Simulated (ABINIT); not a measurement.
## Quasiparticle gap of Selenium (P3_121, 3 atoms a cell) in ABINIT

Aim: the G0W0 gap of Selenium (P3_121, 3 atoms a cell) on PBE, step by step.

Calculated with ABINIT 10.8.3; PBE and many-body steps on it, plane waves.

**The experiments to reproduce.**

- Gap 1.68 eV: quasiparticle gap from dI/dV; STS; 78 K; film (ultrathin trigonal Se film on Te film) (“Selenium / Tellurium Two-Dimensional Structures: from Isovalent Se Dopants in Te to Atomically Thin Se Films”, 2023, arxiv:2307.02723).

- Gap 1.95 ± 0.04 eV: optical gap from Tauc plot, consistent with EQE derivative; UV-vis absorption; film (evaporated film annealed at 200 C for 2 min) (“Ultrathin high band gap solar cells with improved efficiencies from the world’s oldest photovoltaic material”, 2017, pmc:5613033).

This is a report of a sequence of runs, with most program output left out.

## (1) The structure

It takes space group P3_121 (No. 152, trigonal). Conventional cell: a = 4.366 Å, b = 4.366 Å, c = 4.954 Å, α = 90.00°, β = 90.00°, γ = 120.00°. Nearest to Se lie 2 Se at 2.37 Å.

The cell and positions come from the Crystallography Open Database and are kept as given unless a step says otherwise.

## (2) Ground state

This step: ABINIT 10.8.3; DFT, PBE, plane waves, norm-conserving pseudopotentials.

The ground-state density comes first.

run.abi reads:

```
acell 3*1.0 Angstrom
rprim 
  4.366199999998 0.000000000000 0.000000000000
  -2.183099999999 3.781240118002 0.000000000000
  0.000000000000 0.000000000000 4.953600000000
ntypat 1
znucl 34
natom 3
typat 1 1 1
xred 
  0.225400000000 -0.000000000000 0.333333333333
  -0.000000000000 0.225400000000 0.666666666667
  0.774600000000 0.774600000000 0.000000000000
pp_dirpath "pseudos"
pseudos "Se.upf"
ecut 48
ngkpt 6 6 4
nshiftk 1
shiftk 0 0 0
kptopt 1
chksymbreak 0
nband 41
occopt 1
tolvrs 1e-10
nstep 60
prtwf 0
optforces 0
optstress 0
indata_prefix "in"
outdata_prefix "out"
tmpdata_prefix "tmp"
```

The run is started by

```
> OMP_NUM_THREADS=1 mpirun -n 4 abinit run.abi > log
```

Wall time 74 s (4 MPI ranks of Intel Xeon 6975P-C (Granite Rapids), shared host); peak memory 0.56 GiB; 4.9 min of CPU time.

Numbers from this step:

* total energy: -27613.6988 eV
* gap: 1.036 eV
* k of the valence top: 0.5, 0, 0.5
* k of the conduction bottom: 0.3333, 0.3333, 0.5
* least direct gap: 1.265 eV

The gap is indirect, with the least direct gap 0.23 eV higher.

## (3) Bands along the symmetry lines

The cheap functional maps the bands first; the places of the edges decide which points the dearer methods must see.

run.abi reads:

```
acell 3*1.0 Angstrom
rprim 
  4.366199999998 0.000000000000 0.000000000000
  -2.183099999999 3.781240118002 0.000000000000
  0.000000000000 0.000000000000 4.953600000000
ntypat 1
znucl 34
natom 3
typat 1 1 1
xred 
  0.225400000000 -0.000000000000 0.333333333333
  -0.000000000000 0.225400000000 0.666666666667
  0.774600000000 0.774600000000 0.000000000000
pp_dirpath "pseudos"
pseudos "Se.upf"
ecut 48
iscf -2
irdden 1
kptopt 0
nkpt 75
kpt 
  0.00000000 0.00000000 0.00000000
  0.06250000 0.00000000 0.00000000
  0.12500000 0.00000000 0.00000000
  0.18750000 0.00000000 0.00000000
  0.25000000 0.00000000 0.00000000
  0.31250000 0.00000000 0.00000000
  0.37500000 0.00000000 0.00000000
  0.43750000 0.00000000 0.00000000
  0.50000000 0.00000000 0.00000000
  0.47916667 0.04166667 0.00000000
  0.45833333 0.08333333 0.00000000
  0.43750000 0.12500000 0.00000000
  0.41666666 0.16666666 0.00000000
  0.39583333 0.20833333 0.00000000
  0.37500000 0.25000000 0.00000000
  0.35416666 0.29166666 0.00000000
  0.33333333 0.33333333 0.00000000
  0.29166666 0.29166666 0.00000000
  0.25000000 0.25000000 0.00000000
  0.20833333 0.20833333 0.00000000
  0.16666666 0.16666666 0.00000000
  0.12500000 0.12500000 0.00000000
  0.08333333 0.08333333 0.00000000
  0.04166667 0.04166667 0.00000000
  0.00000000 0.00000000 0.00000000
  0.00000000 0.00000000 0.06250000
  0.00000000 0.00000000 0.12500000
  0.00000000 0.00000000 0.18750000
  0.00000000 0.00000000 0.25000000
  0.00000000 0.00000000 0.31250000
  0.00000000 0.00000000 0.37500000
  0.00000000 0.00000000 0.43750000
  0.00000000 0.00000000 0.50000000
  0.06250000 0.00000000 0.50000000
  0.12500000 0.00000000 0.50000000
  0.18750000 0.00000000 0.50000000
  0.25000000 0.00000000 0.50000000
  0.31250000 0.00000000 0.50000000
  0.37500000 0.00000000 0.50000000
  0.43750000 0.00000000 0.50000000
  0.50000000 0.00000000 0.50000000
  0.47916667 0.04166667 0.50000000
  0.45833333 0.08333333 0.50000000
  0.43750000 0.12500000 0.50000000
  0.41666666 0.16666666 0.50000000
  0.39583333 0.20833333 0.50000000
  0.37500000 0.25000000 0.50000000
  0.35416666 0.29166666 0.50000000
  0.33333333 0.33333333 0.50000000
  0.29166666 0.29166666 0.50000000
  0.25000000 0.25000000 0.50000000
  0.20833333 0.20833333 0.50000000
  0.16666666 0.16666666 0.50000000
  0.12500000 0.12500000 0.50000000
  0.08333333 0.08333333 0.50000000
  0.04166667 0.04166667 0.50000000
  0.00000000 0.00000000 0.50000000
  0.50000000 0.00000000 0.50000000
  0.50000000 0.00000000 0.43750000
  0.50000000 0.00000000 0.37500000
  0.50000000 0.00000000 0.31250000
  0.50000000 0.00000000 0.25000000
  0.50000000 0.00000000 0.18750000
  0.50000000 0.00000000 0.12500000
  0.50000000 0.00000000 0.06250000
  0.50000000 -0.00000000 0.00000000
  0.33333333 0.33333333 0.50000000
  0.33333333 0.33333333 0.43750000
  0.33333333 0.33333333 0.37500000
  0.33333333 0.33333333 0.31250000
  0.33333333 0.33333333 0.25000000
  0.33333333 0.33333333 0.18750000
  0.33333333 0.33333333 0.12500000
  0.33333333 0.33333333 0.06250000
  0.33333333 0.33333333 0.00000000
istwfk *1
nband 43
nbdbuf 2
tolwfr 1e-08
nstep 40
prtwf 0
prtvol 0
indata_prefix "in"
outdata_prefix "out"
tmpdata_prefix "tmp"
```

The job ended after 1.7 min (4 MPI ranks; peak memory 0.77 GiB).

This step gave:

| Quantity | Value |
| --- | --- |
| gap | 1.036 eV |
| k of the valence top | 0.5, 0, 0.5 |
| k of the conduction bottom | 0.3333, 0.3333, 0.5 |
| least direct gap | 1.225 eV |

The gap is 1.036 eV, as in the run before at this level.

Electronic bands along the path, in eV, zero at the top of the highest filled band:

| point | band 33 | band 34 | band 35 | band 36 | band 37 | band 38 | band 39 | band 40 |
| --- | --- | --- | --- | --- | --- | --- | --- | --- |
| Γ | -3.77 | -2.05 | -2.05 | -0.42 | 1.88 | 1.88 | 2.16 | 6.16 |
| halfway | -3.61 | -2.05 | -1.66 | -0.81 | 1.88 | 2.00 | 2.79 | 5.96 |
| M | -3.46 | -2.91 | -1.79 | -1.01 | 1.93 | 2.32 | 4.10 | 5.28 |
| halfway | -3.23 | -2.88 | -2.12 | -1.37 | 2.33 | 2.86 | 3.89 | 5.68 |
| K | -2.83 | -2.83 | -2.71 | -1.64 | 3.06 | 3.06 | 3.72 | 5.89 |
| halfway | -3.44 | -2.20 | -1.71 | -1.03 | 2.10 | 2.24 | 2.86 | 5.81 |
| Γ | -3.77 | -2.05 | -2.05 | -0.42 | 1.88 | 1.88 | 2.16 | 6.16 |
| halfway | -3.51 | -1.96 | -1.58 | -0.85 | 1.45 | 1.52 | 1.69 | 6.74 |
| A | -3.40 | -1.56 | -1.56 | -1.13 | 1.21 | 1.21 | 1.28 | 6.28 |
| halfway | -3.89 | -1.73 | -1.29 | -1.00 | 1.62 | 1.97 | 2.55 | 6.47 |
| L | -4.25 | -1.93 | -1.39 | 0.00 | 1.66 | 2.71 | 2.95 | 6.27 |
| halfway | -4.64 | -1.20 | -1.16 | -0.02 | 1.42 | 2.67 | 2.86 | 6.38 |
| H | -4.96 | -0.99 | -0.23 | -0.23 | 1.04 | 2.71 | 2.71 | 6.66 |
| halfway | -4.14 | -1.35 | -1.17 | -1.11 | 1.50 | 2.26 | 2.71 | 6.33 |
| A | -3.40 | -1.56 | -1.56 | -1.13 | 1.21 | 1.21 | 1.28 | 6.28 |
| jump to L | -4.25 | -1.93 | -1.39 | 0.00 | 1.66 | 2.71 | 2.95 | 6.27 |
| halfway | -3.72 | -2.00 | -1.83 | -0.78 | 1.85 | 2.58 | 3.51 | 6.07 |
| M | -3.46 | -2.91 | -1.79 | -1.01 | 1.93 | 2.32 | 4.10 | 5.28 |
| jump to H | -4.96 | -0.99 | -0.23 | -0.23 | 1.04 | 2.71 | 2.71 | 6.66 |
| halfway | -3.85 | -2.42 | -1.41 | -0.59 | 2.24 | 3.14 | 3.16 | 6.77 |
| K | -2.83 | -2.83 | -2.71 | -1.64 | 3.06 | 3.06 | 3.72 | 5.89 |

## (4) Empty states on the mesh, 3×3×2 mesh, 105 bands

The sums over transitions need many empty states on a uniform mesh; this step solves for them.

run.abi reads:

```
acell 3*1.0 Angstrom
rprim 
  4.366199999998 0.000000000000 0.000000000000
  -2.183099999999 3.781240118002 0.000000000000
  0.000000000000 0.000000000000 4.953600000000
ntypat 1
znucl 34
natom 3
typat 1 1 1
xred 
  0.225400000000 -0.000000000000 0.333333333333
  -0.000000000000 0.225400000000 0.666666666667
  0.774600000000 0.774600000000 0.000000000000
pp_dirpath "pseudos"
pseudos "Se.upf"
ecut 48
ngkpt 3 3 2
nshiftk 1
shiftk 0 0 0
kptopt 1
chksymbreak 0
iscf -2
irdden 1
istwfk *1
nband 105
nbdbuf 8
tolwfr 1e-09
nstep 60
prtvol 0
indata_prefix "in"
outdata_prefix "out"
tmpdata_prefix "tmp"
```

Elapsed: 43 s, on 4 MPI ranks; peak memory 0.44 GiB.

This step gave:

* gap: 1.265 eV
* k of the valence top: 0.3333, 0.3333, 0.5
* k of the conduction bottom: 0.3333, 0.3333, 0.5
* least direct gap: 1.265 eV
* k points computed: 6
* lowest point of the top converged band, above the valence top: 39.71 eV

On this mesh the gap is 1.265 eV. The earlier step found 1.036 eV, so this mesh misses an edge.

## (5) Screening, 3×3×2 mesh, 97 bands, screening to 108.8 eV

The RPA dielectric matrix is built and inverted for each q.

This step: RPA screening on PBE, plane waves, norm-conserving pseudopotentials.

run.abi, as its differences from that of step 4:

```diff
@@ -21,10 +21,11 @@
 chksymbreak 0
-iscf -2
-irdden 1
 istwfk *1
-nband 105
-nbdbuf 8
-tolwfr 1e-09
-nstep 60
-prtvol 0
+occopt 1
+irdwfk 1
+optdriver 3
+nband 97
+ecuteps 4
+inclvkb 2
+awtr 1
+symchi 1
 indata_prefix "in"
```

The job ended after 49 s (4 MPI ranks; peak memory 1.7 GiB).

Numbers from this step:

| Quantity | Value |
| --- | --- |
| ε∞ with local fields, on this mesh, along the program's q direction | 15.65 |
| the same without local fields | 17.81 |
| plasma frequency | 34.84 eV |
| plane waves in the screening matrix | 225 |

Local fields lower ε∞ by 12 %. On a Γ-centred mesh this coarse the value itself is usually too large, while a short band sum pulls it down.

## (6) Self-energy, 3×3×2 mesh, 97 bands, screening to 108.8 eV

The self-energy is evaluated for the states that the input lists, and the levels follow from it, in one-shot runs by the linearised quasiparticle equation.

This step: G0W0 on PBE, plane waves, norm-conserving pseudopotentials.

run.abi, as its differences from that of step 5:

```diff
@@ -24,8 +24,17 @@
 irdwfk 1
-optdriver 3
+optdriver 4
 nband 97
+gwcalctyp 0
+ecutsigx 48
+symsigma 1
+nkptgw 2
+kptgw 
+  0.3333333333 0.3333333333 0.5000000000
+  0.0000000000 0.0000000000 0.0000000000
+bdgw 
+  35 39
+  34 38
 ecuteps 4
-inclvkb 2
-awtr 1
-symchi 1
+irdscr 1
+ppmodel 1
 indata_prefix "in"
```

The job ended after 7.3 s (4 MPI ranks; peak memory 1.1 GiB; 29 s of CPU time).

This step gave:

* G0W0 gap on the points computed: 1.916 eV
* starting gap on the mesh: 1.265 eV
* k of the valence top: 0.3333, 0.3333, 0.5
* k of the conduction bottom: 0.3333, 0.3333, 0.5
* Z at the valence top: 0.783
* Z at the conduction bottom: 0.787
* least direct G0W0 gap on the computed points: 1.916 eV

The gap on the mesh goes from 1.27 eV to 1.92 eV, a correction of +0.65 eV. The start differs from the 1.04 eV found before because the two sample other k points.

Limits: finite bands, cutoff and mesh; no spin-orbit coupling; coarse k mesh. v1 is the top filled band, c1 the lowest empty one. The levels before and after the correction (eV, zero at the valence-band top of each column):

|  | conduction bottom | valence top |
| --- | --- | --- |
| Kohn-Sham | 1.27 | 0.00 |
| G0W0 | 1.92 | 0.00 |

|  | level | energy (eV) |
| --- | --- | --- |
| Kohn-Sham | (0.333 0.333 0.5) v2-v1 | 0.000 |
| Kohn-Sham | (0.333 0.333 0.5) c1 | 1.265 |
| Kohn-Sham | (0.333 0.333 0.5) c2-c3 | 2.938 |
| G0W0 | (0.333 0.333 0.5) v2-v1 | 0.000 |
| G0W0 | (0.333 0.333 0.5) c1 | 1.916 |
| G0W0 | (0.333 0.333 0.5) c2-c3 | 3.718 |

## (7) Where the time went

Times are wall times on 4 MPI ranks of Intel Xeon 6975P-C (Granite Rapids), shared host, good to a factor of about two.

| step | time | share | memory (GiB) |
| --- | --- | --- | --- |
| ground state | 74 s | 27 % | 0.56 |
| bands along the symmetry lines | 1.7 min | 38 % | 0.77 |
| empty states on the mesh | 43 s | 15 % | 0.44 |
| screening | 49 s | 18 % | 1.7 |
| self-energy | 7.3 s | 3 % | 1.1 |

## (8) Summary of results

```json
{
 "PBE gap": "1.04 eV, indirect",
 "G0W0 gap on the mesh": "1.92 eV",
 "G0W0 gap over the zone (rigid shift)": "1.69 eV",
 "GW settings": "3×3×2 mesh, 97 bands, screening to 108.8 eV, Godby-Needs plasmon pole",
 "known limits": "not at the basis limit; no spin-orbit coupling; coarse k mesh"
}
```

G0W0 moves the gap on the mesh from 1.27 eV to 1.92 eV (+0.65 eV), with Z of 0.78 and 0.79 at the edges. The mesh misses the band edges by 0.23 eV in all; a rigid shift gives 1.69 eV for the zone. Local fields lower the RPA ε∞ on this mesh from 17.81 to 15.65; a Γ-centred mesh this coarse tends to raise both, most where the direct gap is narrow, while a short band sum lowers them. Only 2 of the mesh's irreducible points were corrected, so a valley elsewhere could overtake. Against experiment, by G0W0@PBE: the gap of 1.69 eV lies +0.01 eV from the measured 1.68 eV (electronic, 78 K, 2023); the gap of 1.69 eV lies −0.26 eV from the measured 1.95 ± 0.04 eV (optical, 2017). An exciton line or allowed optical edge lies below the quasiparticle gap by the binding energy; a forbidden edge can push the onset above it. The calculation has static nuclei and no excitons; a measured gap holds zero-point and thermal motion, which mostly lowers it. Bands and cutoff are finite, so the gap is not at the basis limit. The miss can reach some tenths of an eV and take either sign; the mesh is an error of its own. In the G0W0 run levels were corrected at 2 k points alone, so a gap called «on the mesh» is the least over those, and an edge elsewhere would be missed. A denser mesh or path gives a starting gap of 1.04 eV: the GW mesh misses a band edge, so its gaps are not the fundamental one. The 3×3×2 mesh is coarse for this cell, which bears on the long-range parts of exchange and screening. The many-body steps are scalar-relativistic: spin-orbit coupling is not in them.

[Paths, hosts, dates, memory and timing lines, banners, echoed tables and standing remarks are left out of the program output.]

[Logs are printed without paths, hosts, clocks, repeated set-up lines and the standing remarks that a program may print on its own settings, such as how far it seeks lower states.]

[Runs of the session that timed out or met a known fault of the program may be left out.]

[Hosts, paths, dates, database ids (printed as entryN), source tags and the programs' standing remarks are cut or masked in the printed files.]

[G0W0 gaps are taken among the corrected bands and points alone; a level outside them can change the order at an edge.]

[Where the unnamed code stands beside ABINIT at settings called matched, ABINIT's density can come from a denser mesh and the files from another edition; pairs whose starting gaps differed by over 0.03 eV were left out, so agreement reads better than it is.]
